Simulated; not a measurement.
# CdSe (P6_3mc): Cd_Se, q = +2

Wanted: the geometry of Cd_Se at charge +2 in CdSe (P6_3mc), and the states that it brings. We take a cell of 72 host atoms with 1 Se taken out and 1 Cd put in.

Program: an electronic-structure code. Level of theory: plane-wave PAW DFT, r2SCAN; relaxation and single points of a defect supercell at fixed charge in a uniform background. Results are calculated unless marked as measured.

## Step 1: The starting structure

The cell holds 72 atoms: 37 Cd and 35 Se. Its edges and angles: a = 13.023 Å, b = 13.023 Å, c = 14.159 Å, α = 90.0°, β = 90.0°, γ = 120.0°. It derives from CdSe (space group P6_3mc). Nearest the centre at fractional (0.556, 0.444, 0.438): Cd36 at 0.00 Å, Cd29 at 2.66 Å, Cd61 at 2.66 Å, Cd37 at 2.66 Å, Cd34 at 2.66 Å, Se31 at 4.34 Å, Se63 at 4.34 Å, Se27 at 4.34 Å. The cell carries charge +2.

Coordinates:

```xyz
72
Lattice="13.0227 0.0000 0.0000 -6.5113 11.2780 0.0000 0.0000 0.0000 14.1593" Properties=species:S:1:pos:R:3 pbc="T T T"
Cd    0.0000    2.5062    0.0004
Cd    2.1704    1.2531    3.5402
Se    0.0000    2.5062    2.6615
Se    2.1704    1.2531    6.2014
Cd    0.0000    2.5062    7.0801
Cd    2.1704    1.2531   10.6199
Se    0.0000    2.5062    9.7412
Se    2.1704    1.2531   13.2810
Cd   -2.1704    6.2655    0.0004
Cd    0.0000    5.0124    3.5402
Se   -2.1704    6.2655    2.6615
Se    0.0000    5.0124    6.2014
Cd   -2.1704    6.2655    7.0801
Cd    0.0000    5.0124   10.6199
Se   -2.1704    6.2655    9.7412
Se    0.0000    5.0124   13.2810
Cd   -4.3409   10.0249    0.0004
Cd   -2.1704    8.7718    3.5402
Se   -4.3409   10.0249    2.6615
Se   -2.1704    8.7718    6.2014
Cd   -4.3409   10.0249    7.0801
Cd   -2.1704    8.7718   10.6199
Se   -4.3409   10.0249    9.7412
Se   -2.1704    8.7718   13.2810
Cd    4.3409    2.5062    0.0004
Cd    6.5113    1.2531    3.5402
Se    4.3409    2.5062    2.6615
Se    6.5113    1.2531    6.2014
Cd    4.3409    2.5062    7.0801
Cd    6.5113    1.2531   10.6199
Se    4.3409    2.5062    9.7412
Se    6.5113    1.2531   13.2810
Cd    2.1704    6.2655    0.0004
Cd    4.3409    5.0124    3.5402
Se    2.1704    6.2655    2.6615
Cd    4.3409    5.0124    6.2014
Cd    2.1704    6.2655    7.0801
Cd    4.3409    5.0124   10.6199
Se    2.1704    6.2655    9.7412
Se    4.3409    5.0124   13.2810
Cd    0.0000   10.0249    0.0004
Cd    2.1704    8.7718    3.5402
Se    0.0000   10.0249    2.6615
Se    2.1704    8.7718    6.2014
Cd    0.0000   10.0249    7.0801
Cd    2.1704    8.7718   10.6199
Se    0.0000   10.0249    9.7412
Se    2.1704    8.7718   13.2810
Cd    8.6818    2.5062    0.0004
Cd   10.8522    1.2531    3.5402
Se    8.6818    2.5062    2.6615
Se   10.8522    1.2531    6.2014
Cd    8.6818    2.5062    7.0801
Cd   10.8522    1.2531   10.6199
Se    8.6818    2.5062    9.7412
Se   10.8522    1.2531   13.2810
Cd    6.5113    6.2655    0.0004
Cd    8.6818    5.0124    3.5402
Se    6.5113    6.2655    2.6615
Se    8.6818    5.0124    6.2014
Cd    6.5113    6.2655    7.0801
Cd    8.6818    5.0124   10.6199
Se    6.5113    6.2655    9.7412
Se    8.6818    5.0124   13.2810
Cd    4.3409   10.0249    0.0004
Cd    6.5113    8.7718    3.5402
Se    4.3409   10.0249    2.6615
Se    6.5113    8.7718    6.2014
Cd    4.3409   10.0249    7.0801
Cd    6.5113    8.7718   10.6199
Se    4.3409   10.0249    9.7412
Se    6.5113    8.7718   13.2810
```

The host's dielectric constants go in as inputs: (8.02, 8.02, 8.09) for the electrons alone, (11.43, 11.43, 12.09) with the ions, computed on the host (DFPT, PBEsol, on the r2SCAN cell), and a cell off the functional's own equilibrium shifts the ionic part.

The cell's shortest repeat is 13.0 Å.

## Step 2: Relaxation, r2SCAN

Each atom starts 0.05 Å or so off its site in a random direction: a symmetric start keeps its symmetry, and would miss off-centre moves and Jahn–Teller distortions. Forces are taken at one point at (¼, ¼, ¼). The cell holds 2 electrons fewer than the neutral one, with a uniform background that keeps it neutral on the whole.

Contents of qp2.relax/input.yaml:

```yaml
crystal:
  lattice:
    - [4.34089839, 0.0, 0.0]
    - [-2.17044919, 3.75932828, 0.0]
    - [0.0, 0.0, 7.07966347]
  atoms:
    - { symbol: Cd, position: [0.33333333, 0.66666667, 5.722e-05] }
    - { symbol: Cd, position: [0.66666667, 0.33333333, 0.50005722] }
    - { symbol: Se, position: [0.33333333, 0.66666667, 0.37594278] }
    - { symbol: Se, position: [0.66666667, 0.33333333, 0.87594278] }
  supercell: [3, 3, 2]
  defects: [{ substitution: { at: 35, symbol: Cd } }]
total_charge: 2
basis:
  ecutwfc: 500
  xc_grid: 2
hamiltonian:
  xc: r2scan
  pseudopotentials: { kind: paw, paw: { folder: soft_1 } }
kpoints:
  mp_grid: { grid: [1, 1, 1], shift: [0.25, 0.25, 0.25] }
scf:
  occupations: { method: fixed }
  max_iter: 100
output:
  forces: true
  charged_corrections:
    epsilon: [8.02, 8.02, 8.09]
    static_epsilon: [11.43, 11.43, 12.09]
relax:
  f_tol: 0.02
  max_steps: 80
  random_displacement: { amplitude: 0.05, seed: 308 }
checkpoint:
  write: "../qp2.relax.run"
  compress: false
  write_wavefunctions: true
  write_every: 100000
```

The run is started by

```
$ dft run input.yaml --threads 32 --pin off --max-ram 56524MiB --backend cuda --events-out ev --progress --plain --runs-dir out --max-vram 78GiB
```

Log:

```text
Engine: dft, aarch64-unknown-linux-gnu
[...]
Pseudopotential: Cd, paw, valence charge 20, recommended cutoff 500 eV (meta_gga), soft_1/Cd.paw
Pseudopotential: Se, paw, valence charge 16, recommended cutoff 500 eV (meta_gga), soft_1/Se.paw
Functional definition: r2SCAN
[...]
Crystal: 72 atoms, lattice volume = 2079.577 Å³
Basis set: ecut = 500 eV, 52785 PW (Γ), exchange–correlation on 192×192×216 points (8 copies of the dense FFT grid, shifted against one another)
Bands: 779, of which v1, the nominal top of the filled ones, is band 649 counted from 1 (648 counted from 0)
[...]
k-points: 1
[...]
Functional: x = r2scan, c = r2scan; τ floored in thin density (d = 2e-4 eV/Å³)
[...]
SCF iter   2: F=—  HF=-497727.706288 eV  |F-HF|=—  |Δ(HF+E_count)|=    1.78e1  Δρ=2.03e-2  dr2=1.23e1  dr2_τ=7.33e-1  ethr=3.10e-3  ⟨swp⟩=3.0  Hψ=1164  notcnv=0  defer=127
[...]
SCF 1 converged in 9 iterations: F = -497726.093801 eV  dr2 = 4.56e-6
[...]
relax step   1: F+E_penalty+E_count = -497726.09380059 eV  Δ(F+E_penalty+E_count) = +0.000e0 eV  max|allowed force component| = 1.722e0 eV/Å  Δτ_max = 0.0000 Å  (9 SCF iters, dr2 threshold 1.00e-5 eV, [...]
[...]
SCF iter   2: F=—  HF=-497727.601199 eV  |F-HF|=—  |Δ(HF+E_count)|=    4.57e0  Δρ=2.82e-3  dr2=7.90e-2  dr2_τ=2.11e-2  ethr=1.39e-4  ⟨swp⟩=5.0  Hψ=1597  notcnv=0  defer=128
[...]
SCF iter   6: F=-497727.641088 eV  HF=-497727.641086 eV  |F-HF|=1.41e-6  |Δ(HF+E_count)|=   2.32e-5  Δρ=4.18e-5  dr2=4.63e-5  dr2_τ=6.97e-7  ethr=7.70e-9  ⟨swp⟩=2.0  Hψ=2628  notcnv=0
[...]
relax step   5: F+E_penalty+E_count = -497728.17948521 eV  Δ(F+E_penalty+E_count) = -2.521e-3 eV  max|allowed force component| = 1.928e-2 eV/Å  Δτ_max = 0.0539 Å  (8 SCF iters, accepted)
[...]
SCF 6 converged in 2 iterations: F = -497728.179485 eV  dr2 = 1.53e-8
[...]
SCF converged after 2 iterations
[...]
```

The job ended after 12 s (1 × NVIDIA GB200 with 32 threads of Arm Neoverse V2, shared host; peak memory 3.8 GiB; 28 s of CPU time).

Step by step:

```
step  energy less that of the first step (eV)  largest force component (eV/Å)
   1                                   0.0000                          1.7225
   2                                  -1.5473                          0.6957
   3                                  -1.9806                          0.2678
   4                                  -2.0832                          0.0307
   5                                  -2.0857                          0.0193
```

The atoms that moved most (Å, from the sites as typed, ahead of the random displacement, the mean shift of all atoms taken out):

```
atom      dx      dy      dz  length
Cd34   0.010  -0.009  -0.592   0.592
Cd61   0.416   0.251   0.185   0.520
Cd29  -0.012  -0.481   0.181   0.514
Cd37  -0.394   0.229   0.166   0.485
Cd69  -0.005   0.042   0.072   0.083
 Cd5  -0.041  -0.017   0.070   0.083
Cd53   0.022  -0.013   0.073   0.078
Cd58   0.042  -0.027  -0.054   0.074
```

The largest force component ends at 0.0193 eV/Å, within the tolerance of 0.02 eV/Å. The energy fell by 2.09 eV, counted from the randomly displaced start.

Neighbours of Cd36 at the end:

```
atom  distance (Å)
Cd37         3.147
Cd29         3.185
Cd34         3.195
Cd61         3.213
Se35         4.313
Se27         4.331
Se59         4.338
Se12         4.339
 Se4         4.348
Se28         4.350
Se44         4.352
Se60         4.363
Se68         4.375
```

## Step 3: Levels and charges at this geometry

Defect states can disperse in a cell of this size, so the energy is taken again at a 2×2×2 shifted mesh, on the relaxed structure. This run also reports how far each state near the gap is spread.

The sampling is now a 2×2×2 shifted mesh.

Contents of qp2.point/input.yaml:

```yaml
crystal:
  checkpoint: "../qp2.relax.run"
  host: checkpoint
total_charge: 2
basis:
  ecutwfc: 500
  xc_grid: 2
hamiltonian:
  xc: r2scan
  pseudopotentials: { kind: paw, paw: { folder: soft_1 } }
kpoints:
  mp_grid: { grid: [2, 2, 2], shift: [0.5, 0.5, 0.5] }
scf:
  occupations: { method: fermi_dirac, width: 0.01 }
  max_iter: 100
output:
  forces: true
  eigenvalues: true
  charged_corrections:
    epsilon: [8.02, 8.02, 8.09]
    static_epsilon: [11.43, 11.43, 12.09]
    defect_position: [0.555556, 0.444444, 0.437971]
  eigenstates: { localisation: true }
  populations: true
  band_densities: [{ bands: [v1, v1] }, { bands: [c1, c1] }]
  write_density: true
  write_potential: true
  volumetric_format: npy
checkpoint:
  read: "../qp2.relax.run"
  write: "../qp2.point.run"
  compress: false
  write_wavefunctions: false
  write_every: 100000
```

Log:

```text
crystal.checkpoint: the structure is that of <dir>, a `relax` run, at its step 5: its result, under r2scan at a charge of 2 e; 72 atoms read, 0 with a starting moment; crystal.structure_sha256 for thi [...]
[...]
Crystal: 72 atoms, lattice volume = 2079.577 Å³
Basis set: ecut = 500 eV, 52785 PW (Γ), exchange–correlation on 192×192×216 points (8 copies of the dense FFT grid, shifted against one another)
Bands: 779, of which v1, the nominal top of the filled ones, is band 649 counted from 1 (648 counted from 0)
[...]
SCF iter   2: F=—  HF=-497727.327084 eV  |F-HF|=—  |Δ(HF+E_count)|=   8.77e-3  Δρ=4.26e-4  dr2=4.27e-3  dr2_τ=6.29e-5  ethr=1.34e-6  ⟨swp⟩=2.0  Hψ=3892  notcnv=0
[...]
SCF iter   6: F=—  HF=-497727.342040 eV  |F-HF|=—  |Δ(HF+E_count)|=   2.40e-6  Δρ=3.20e-6  dr2=3.67e-7  dr2_τ=1.20e-8  ethr=3.34e-10  ⟨swp⟩=2.0  Hψ=5564  notcnv=0
SCF iter   7: F=-497727.342040 eV  HF=-497727.342040 eV  |F-HF|=2.03e-8  |Δ(HF+E_count)|=   1.26e-8  Δρ=1.29e-6  dr2=4.49e-8  dr2_τ=1.37e-9  ethr=7.70e-12  ⟨swp⟩=10.0  Hψ=27711  notcnv=0
SCF 1 converged in 7 iterations: F = -497727.342040 eV  dr2 = 4.49e-8
[...]
SCF converged after 7 iterations
[...]
--- Löwdin populations: 72 sites ---
[...]
spilling = 0.004843 (of n_electrons = 1298.000000)
--- Band densities, each state counted as filled ---
[...]
```

It took 11 s on 1 × NVIDIA GB200 with 32 threads; peak memory 6 GiB.

Under r2SCAN at a 2×2×2 shifted mesh the largest force component on this structure is 0.04 eV/Å.

From eigenstates.tsv, first k-point; energies on the run's zero. The participation number counts the atoms that a state is spread over, of 72; bands count from 0.

```
spin  band  energy (eV)  occupation  participation  largest share on  share
both   643        6.206        2.00           40.8              Se71   0.06
both   644        6.268        2.00           41.4              Se16   0.05
both   645        6.283        2.00           40.6              Se64   0.06
both   646        6.307        2.00           39.8              Se11   0.04
both   647        6.435        2.00           44.5              Se56   0.04
both   648        6.495        2.00           39.3              Se24   0.05
both   649        8.571        0.00           11.8              Cd36   0.22
both   650        8.795        0.00           10.3              Cd36   0.25
both   651        8.823        0.00            9.6              Cd36   0.27
both   652        9.200        0.00           44.9              Cd36   0.08
both   653        9.650        0.00           50.1              Cd38   0.06
```

Under r2SCAN at the first k-point of a 2×2×2 shifted mesh, the highest filled state is spread over 39 of 72 atoms, and the lowest empty one, 2.08 eV above it, is spread over 12 of 72 atoms.

From the caveats of place-levels on the r2SCAN run of this state at a 2×2×2 shifted mesh, each cut to its opening words:

- charge +2: it parts from the run at its places by a charge that spreads by about 3.1 Å along one vector (2 Å or more is wide), by its potential at epsilon [8.02, 8.02, [...]
- charge +2: its displacements don't fall off away from the defect: farther atoms stand 0.024 Å off the host's places

## Step 4: What came out

```yaml
charge: +2
total_moment: none, the run has no spin polarisation
energy_gained_in_the_first_finished_relaxation_of_this_state_as_set_up: 2.09 eV, from the randomly displaced start
largest_displacement_from_the_ideal_sites: 0.59 Å
neighbours_of_cd36: Cd 3.15, Cd 3.18, Cd 3.20, Cd 3.21, Se 4.31, Se 4.33, Se 4.34, Se 4.34, Se 4.35, Se 4.35, Se 4.35, Se 4.36, Se 4.37 Å
move_of_cd36_off_its_site: 0.06 Å
highest_filled_state_at_the_first_k_point: spread over 39 of 72 atoms
lowest_empty_state_at_the_first_k_point: 2.08 eV above it, spread over 12 of 72 atoms
```

At charge +2 the cell relaxes by 2.09 eV from its start (a figure that depends in part on that start) in its first finished relaxation; after the last one (r2SCAN) atoms stand up to 0.59 Å from the ideal sites; at the first k-point the highest filled state is spread over 39 of 72 atoms and the lowest empty one lies 2.08 eV above it. place-levels (r2SCAN) holds charge +2 at 0 μB, and puts (+2/+1) at 1.24 eV (no change of the lowest state) above the valence top, with a gap of 1.10 eV. The energy fell by 2.086 eV from the randomly displaced start; against the sites as typed, Cd34 ends farthest off, by 0.59 Å, once the mean shift is taken out. Against a neutral run at the same places, place-levels reads the difference in charge as wide (3.06 Å where it is widest against the cell, wide from 1.95 Å); the carrier so read can be that of either run. What this leaves open: r2SCAN makes the gap too small and tends to spread out bound carriers; spin–orbit coupling, which can matter with heavy atoms, is left out.

[Logs are printed without paths, hosts, clocks, repeated set-up lines and the standing remarks that a program may print on its own settings, such as how far it seeks lower states.]

[Hosts, paths, dates, database ids (printed as entryN), source tags and the programs' standing remarks are cut or masked in the printed files.]

[A defect's name tells the site on which it was built; relaxed atoms can leave that site.]

[For some hosts the program warned that the k-mesh of the response run may be too coarse for force constants and the static dielectric constant; such warnings are not shown here.]
